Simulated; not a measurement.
# The substitutional impurity Na_B in BP (F-43m) at charge −1, part 2 of 2

Wanted: the geometry of Na_B at charge −1 in BP (F-43m), and the states that it brings. We take a cell of 54 host atoms with 1 B taken out and 1 Na put in.

Plane-wave PAW DFT, r2SCAN; relaxation and single points of a defect supercell at fixed charge in a uniform background.

So far: The structure; Geometry, r2SCAN.

## (3) Single point

Level of this step: plane-wave PAW DFT, r2SCAN; single point of a charged defect supercell on the structure relaxed with r2SCAN; PAW set soft_1.

This run also reports how far each state near the gap is spread, and the spin density at the nuclei.

Contents of qm1_M1.point/input.yaml:

```yaml
crystal:
  checkpoint: "../qm1_M1.relax.run"
  host: checkpoint
total_charge: -1
basis:
  ecutwfc: 500
  xc_grid: 2
hamiltonian:
  xc: r2scan
  pseudopotentials: { kind: paw, paw: { folder: soft_1 } }
kpoints:
  mp_grid: { grid: [2, 2, 2], shift: [0.5, 0.5, 0.5] }
magnetization:
  spin_polarized: true
  initial_magnetization: 1
  spin_locking: { lock_magnetization: hard }
scf:
  occupations: { method: fixed }
  max_iter: 60
output:
  forces: true
  eigenvalues: true
  charged_corrections:
    epsilon: 9.31
    static_epsilon: 9.42
    defect_position: [0.666667, 0.333333, 0.666667]
  eigenstates: { localisation: true }
  populations: true
  efg: {}
checkpoint:
  read: "../qm1_M1.relax.run"
  write: "../qm1_M1.point.run"
  compress: false
  write_wavefunctions: false
  write_every: 100000
```

Started as:

```bash
dft run input.yaml --threads 4 --pin off --max-ram 7536MiB --backend cpu --events-out ev --progress --plain --runs-dir out
```

Numbers of over 12 decimals in the logs are rounded to 6 here.

Log:

```text
[...]
crystal.checkpoint: the structure is that of <dir>, a `relax` run, at its step 14: its result, under r2scan at a charge of -1 e; 54 atoms read, 0 with a starting moment; crystal.structure_sha256 for this input is
[...]
Crystal: 54 atoms, lattice volume = 630.129 Å³
Basis set: ecut = 500 eV, 16049 PW (Γ), exchange–correlation on 144×144×144 points (8 copies of the dense FFT grid, shifted against one another)
Bands: 166, of which v1, the nominal top of the filled ones, is band 112 counted from 1 (111 counted from 0)
Symmetry: 1 space group operations
[...]
k-points: 4 of 8 (time reversal used)
[...]
Stability of the state it starts from, as read at its close in the collinear treatment: not read, because the mixer in use, unlike msr1, does not test its closes by its own steps (another_mixer); its run was given moments
Starting moments: Σ|m| = 1 μB on 54 of 54 sites; this step starts from the density that it was given
[...]
SCF iter   1: F=—  HF=-26065.961403 eV  |F-HF|=—  |Δ(HF+E_count)|=         —  Δρ=3.18e-7 (↑3.13e-7 ↓3.18e-7)  dr2=2.02e-9  dr2_τ=2.47e-11  dr2_m=6.75e-12  M=1.000 μB ∫|m|=1.095 μB  β_m=1.20  ethr=2.88e-12  ⟨swp⟩=3.5  Hψ=3116  notcnv=0
[...]
SCF iter   2: F=-26065.961403 eV  HF=-26065.961403 eV  |F-HF|=5.86e-10  |Δ(HF+E_count)|=  4.77e-10  Δρ=2.40e-7 (↑2.39e-7 ↓2.40e-7)  dr2=1.16e-9  dr2_τ=1.32e-11  dr2_m=9.14e-13  M=1.000 μB ∫|m|=1.095 μB  ethr=1.00e-12  ⟨swp⟩=2.0  Hψ=2252  notcnv=0
SCF 1 converged in 2 iterations: F = -26065.961403 eV  dr2 = 1.16e-9
[...]
this state was not tested for a lower state beside it, because the mixer in use, unlike msr1, does not test its closes by its own steps (another_mixer; see scf.mixing.algorithm and scf.lower_state_search)
SCF converged after 2 iterations
Magnetization: 1.0000 μB (112.0000 up, 111.0000 down)
Absolute magnetization: 1.0973 μB (∫|ρ↑−ρ↓|, with the PAW one-centre terms)
[...]
Per-site moments (μB) at R_I (Å): [(-0.000678648, 0.809747), (0.018840, 0.800923), (9.160896801370551e-5, 0.809454), [... 51 left out ...]
Free energy (F): -26065.961403 eV
[...]
Internal energy: -26065.961403 eV  (E = F + TS)
E sigma→0 (E₀):  -26065.961403 eV
Fermi energy:    9.897840 (↑ 9.884610, ↓ 9.897840) eV
[...]
--- Forces (eV/Å), atoms counted from 1 ---
  atom   1  B      0.00008288    -0.00200743     0.00013594
  atom   2  P      0.00106235    -0.00062007     0.00030752
  [... 19 atoms left out ...]
  atom  22  P     -0.00275584    -0.00177910    -0.00285662
  [... 1 atom left out ...]
  atom  24  P      0.00762240    -0.00796345     0.00205183
  atom  25  B      0.00200933     0.00572053    -0.00117501
  [... 2 atoms left out ...]
  atom  28  P      0.00007707    -0.00662696    -0.00060212
  atom  29  B      0.00145568    -0.00075741     0.00096683
  [... 10 atoms left out ...]
  atom  40  P      0.00168303    -0.00651909     0.00768774
  atom  41  B      0.00416723     0.00491000     0.00452617
  [... 1 atom left out ...]
  atom  43  B      0.00235307     0.00175405    -0.00293226
  [... 1 atom left out ...]
  atom  45  B      0.00135870     0.00092443     0.00113210
  [... 1 atom left out ...]
  atom  47  Na     0.00686388    -0.00116356     0.00337532
  [... 7 atoms left out ...]
  max |Σ_I F_I| component: 6.17e-3 eV/Å
--- PAW observables at the nuclei: V_zz in 10²¹ V/m², potentials from the cell's mean, atoms counted from 1 ---
  [... 42 lines on atoms farther from the defect left out ...]
  atom  22  P  V_zz =    -9.839823   η = 0.0499   by run symmetry: allowed
            electrostatic potential = -1496.883102 V   contact ρ = 16085.179271 e/Å³   contact ρ_s (e/Å³): all electrons +0.131122, valence +0.120162
  [... 2 lines on atoms farther from the defect left out ...]
  atom  24  P  V_zz =    -5.814789   η = 0.2172   by run symmetry: allowed
[...]
atom  25  B  V_zz =    +0.095209   η = 0.6843   by run symmetry: allowed
[...]
atom  28  P  V_zz =    -6.947668   η = 0.0245   by run symmetry: allowed
[...]
atom  29  B  V_zz =    -0.315169   η = 0.7703   by run symmetry: allowed
[...]
atom  40  P  V_zz =    -5.787118   η = 0.2201   by run symmetry: allowed
[...]
atom  41  B  V_zz =    -0.381589   η = 0.8581   by run symmetry: allowed
[...]
atom  43  B  V_zz =    -0.193025   η = 0.9680   by run symmetry: allowed
[...]
atom  45  B  V_zz =    -0.315255   η = 0.7717   by run symmetry: allowed
[...]
atom  47  Na V_zz =    -1.277963   η = 0.4501   by run symmetry: allowed
[...]
--- Charged-cell corrections in eV (Makov–Payne, q = -1.000 e, ε = 9.310 of the electrons, 9.420 with the ions) ---
[...]
E_corr1          = +0.260537  (monopole, q²α_M/2εL)
  F Makov-Payne    = n/a  (the rows are of the electrons' constant alone; dft place-levels tells what screens the charge)
[...]
--- Band table (eV; the first three rows and the last of 8) ---
[...]
[... further k-points left out ...]
--- Löwdin populations: 54 sites ---
  site symbol       q [e]    m [muB]
     0      B      3.6463    -0.0018
     1      P      4.2773     0.0274
  [... 19 atoms left out ...]
    21      P      4.7981     0.0392
  [... 1 atom left out ...]
    23      P      4.6852     0.2545
    24      B      3.6568     0.0210
  [... 2 atoms left out ...]
    27      P      4.6576     0.1053
    28      B      3.6540     0.0153
  [... 10 atoms left out ...]
    39      P      4.6842     0.2562
    40      B      3.6735     0.0069
  [... 1 atom left out ...]
    42      B      3.6652    -0.0029
  [... 1 atom left out ...]
    44      B      3.6541     0.0152
  [... 1 atom left out ...]
    46     Na      8.3069     0.0006
  [... 7 atoms left out ...]
  spilling = 0.008621 (of n_electrons = 223.000000)
```

Elapsed: 22 s, on 4 threads of Intel Xeon 6975P-C (Granite Rapids), shared host; peak memory 3.1 GiB.

States next to the filling edge at the first k-point, on the run's own zero (eigenstates.tsv). The participation number counts the atoms that a state is spread over, of 54; bands count from 0.

| spin | band | energy (eV) | occupation | participation | largest share on | share |
| --- | --- | --- | --- | --- | --- | --- |
| down | 105 | 7.944 | 1.00 | 38.5 | B51 | 0.05 |
| down | 106 | 7.985 | 1.00 | 45.0 | P22 | 0.04 |
| down | 107 | 8.663 | 1.00 | 42.9 | B3 | 0.03 |
| down | 108 | 8.699 | 1.00 | 44.3 | P28 | 0.04 |
| down | 109 | 9.491 | 1.00 | 12.2 | P22 | 0.21 |
| down | 110 | 9.898 | 1.00 | 21.6 | P28 | 0.10 |
| down | 111 | 10.282 | 0.00 | 11.7 | P40 | 0.19 |
| down | 112 | 11.149 | 0.00 | 49.8 | P8 | 0.03 |
| down | 113 | 11.151 | 0.00 | 48.6 | P28 | 0.03 |
| down | 114 | 11.180 | 0.00 | 50.2 | P8 | 0.04 |
| down | 115 | 11.403 | 0.00 | 43.7 | P48 | 0.03 |
| up | 106 | 7.963 | 1.00 | 45.2 | P22 | 0.04 |
| up | 107 | 8.599 | 1.00 | 41.2 | P40 | 0.04 |
| up | 108 | 8.669 | 1.00 | 43.1 | P28 | 0.05 |
| up | 109 | 9.371 | 1.00 | 12.5 | P22 | 0.21 |
| up | 110 | 9.670 | 1.00 | 21.3 | P22 | 0.11 |
| up | 111 | 9.885 | 1.00 | 12.5 | P40 | 0.18 |
| up | 112 | 11.115 | 0.00 | 50.2 | P8 | 0.03 |
| up | 113 | 11.130 | 0.00 | 49.9 | P28 | 0.03 |
| up | 114 | 11.161 | 0.00 | 49.7 | P8 | 0.04 |
| up | 115 | 11.384 | 0.00 | 43.7 | P30 | 0.03 |
| up | 116 | 11.463 | 0.00 | 42.9 | B7 | 0.04 |

Under r2SCAN at the first k-point of a 2×2×2 shifted mesh, the highest filled state is spin down, spread over 22 of 54 atoms, and the lowest empty one, 0.38 eV above it, is spin down, spread over 12 of 54 atoms.

Löwdin populations of the atoms near the centre, and their excess over far atoms of the same element, which can also hold differences between inequivalent host sites (the log counts sites from 0):

| atom | distance from the centre (Å) | electrons | excess |
| --- | --- | --- | --- |
| Na47 | 0.60 | 8.307 | - |
| P22 | 2.03 | 4.798 | 0.510 |
| P24 | 2.20 | 4.685 | 0.397 |
| P40 | 2.21 | 4.684 | 0.396 |
| P28 | 2.83 | 4.658 | 0.369 |
| B41 | 3.20 | 3.674 | 0.028 |
| B29 | 3.22 | 3.654 | 0.008 |
| B45 | 3.22 | 3.654 | 0.008 |

The largest moments in the atoms' spheres: P40 0.08, P24 0.08, P28 0.04, P2 0.02, B25 0.02, B9 0.02 μB.

Contact couplings A = (2/3) μ0 ge μB gN μN ρs / (2S h), for each element's most abundant magnetic isotope:

| atom | isotope | distance from the centre (Å) | contact spin density (e/Å³) | A (MHz) |
| --- | --- | --- | --- | --- |
| P28 | 31P | 2.83 | 0.742 | 199.2 |
| P40 | 31P | 2.21 | 0.674 | 180.9 |
| P24 | 31P | 2.20 | 0.673 | 180.6 |
| P4 | 31P | 4.93 | 0.149 | 39.9 |
| P20 | 31P | 4.94 | 0.148 | 39.7 |
| P22 | 31P | 2.03 | 0.131 | 35.2 |
| P2 | 31P | 4.94 | 0.130 | 34.8 |
| P34 | 31P | 4.89 | 0.0963 | 25.8 |
| P32 | 31P | 4.94 | 0.0545 | 14.6 |
| P16 | 31P | 4.93 | 0.0535 | 14.4 |

From the caveats of place-levels on the r2SCAN run of this state at a 2×2×2 shifted mesh, each cut to its opening words:

- charge −1 (1 μB): it parts from the run at its places by a charge that spreads by about 1.9 Å along one vector (1.4 Å or more is wide), by its potential at epsilon 9.31, taken [...]
- charge −1 (1 μB): its alignment with the host at atomic sites is doubtful: the mean over the far sites moves by +0.1162 eV from their farther parts to their nearer, more than [...]
- charge −1 (1 μB): flagged: stability check not made

## (4) Summary of results

```
charge                                                                 : −1
total moment                                                           : 1.00 μB, locked in the input
energy gained in the first finished relaxation of this state as set up : 6.83 eV, from the randomly displaced start
largest displacement from the ideal sites                              : 0.87 Å
neighbours of Na47                                                     : P 2.28, P 2.39, P 2.39, P 2.45, B 2.69, B 2.88, B 2.88 Å
move of Na47 off its site                                              : 0.60 Å
highest filled state at the first k-point                              : spin down, spread over 22 of 54 atoms
lowest empty state at the first k-point                                : 0.38 eV above it, spin down, spread over 12 of 54 atoms
```

**Reading.** At charge −1 the cell relaxes by 6.83 eV from its start (a figure that depends in part on that start) in its first finished relaxation; after the last one (r2SCAN) atoms stand up to 0.87 Å from the ideal sites; at the first k-point the highest filled state is spread over 22 of 54 atoms and the lowest empty one lies 0.38 eV above it. place-levels (r2SCAN) holds charge −1 at 1 μB, and puts (0/−1) at 0.99 eV and (−1/−2) at 1.46 eV (with band filling) above the valence top, with a gap of 1.41 eV. The energy fell by 6.827 eV from the randomly displaced start; against the sites as typed, P28 ends farthest off, by 0.87 Å, once the mean shift is taken out. Na47 ends 0.60 Å from where it was put, so the defect's name tells the start alone. Against a neutral run at the same places, place-levels reads the difference in charge as wide (1.86 Å where it is widest against the cell, wide from 1.36 Å); the carrier so read can be that of either run. Under r2SCAN the spin or a carrier reads as spread out; as far as it is, those hyperfine couplings shrink as the cell grows and aren't those of a centre alone. Limits: r2SCAN makes the gap too small and tends to spread out bound carriers.

[Logs are printed without paths, hosts, clocks, repeated set-up lines and the standing remarks that a program may print on its own settings, such as how far it seeks lower states.]

[Hosts, paths, dates, database ids (printed as entryN), source tags and the programs' standing remarks are cut or masked in the printed files.]

[A defect's name tells the site on which it was built; relaxed atoms can leave that site.]

[For some hosts the program warned that the k-mesh of the response run may be too coarse for force constants and the static dielectric constant; such warnings are not shown here.]
